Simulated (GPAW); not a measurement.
An input for GPAW 26.7.0 (BN (P6_3/mmc)):

```python
import json
import numpy as np
from gpaw.mpi import world
from gpaw.response.g0w0 import G0W0

gw = G0W0('full.gpw',
    filename='gw',
    kpts=[0, 16, 21],
    bands=(6, 10),
    ecut=180,
    nbands=196,
    integrate_gamma='WS',
    frequencies={'type': 'nonlinear', 'domega0': 0.1, 'omega2': 15.0},
    eta=0.1,
    nblocksmax=True)
gw.calculate()
res = {mode: {k: v for k, v in r.items() if k != 'sigma_eskwn'}
       for mode, r in gw.all_results.items()}

if world.rank == 0:
    with open('result.json', 'w') as f:
        json.dump(res, f, default=lambda x: x.tolist())
```

The database entry behind the starting cell differs from later determinations by our own check (about 0.3 % short, minor phase), so it need not match the best structure at ambient conditions.

```sh
mpirun -n 8 gpaw python run.py
```

The stored states that it reads are on a 6×6×4 mesh. It takes space group P6_3/mmc (No. 194, hexagonal). The conventional cell has a = 2.498 Å, b = 2.498 Å, c = 6.636 Å, α = 90.00°, β = 90.00°, γ = 120.00°. Nearest to B lie 3 N at 1.44 Å. N has 3 B at 1.44 Å nearest. Farther neighbours and most contacts between anions are not listed.

Q: How long will it take on 8 MPI ranks of Intel Xeon 6975P-C (Granite Rapids), shared host, and how much memory?

It took 2.6 min; on shared hardware allow 79 s to 5.2 min. Peak host memory was 3.0 GiB.

The screening grows as filled bands × empty bands × pairs of k points, times the square of the screening basis for the matrix.

[Paths, hosts, dates, memory and timing lines, banners, echoed tables and standing remarks are left out of the program output.]

[Logs are printed without paths, hosts, clocks, repeated set-up lines and the standing remarks that a program may print on its own settings, such as how far it seeks lower states.]

[Runs of the session that timed out or met a known fault of the program may be left out.]

[Hosts, paths, dates, database ids (printed as entryN), source tags and the programs' standing remarks are cut or masked in the printed files.]
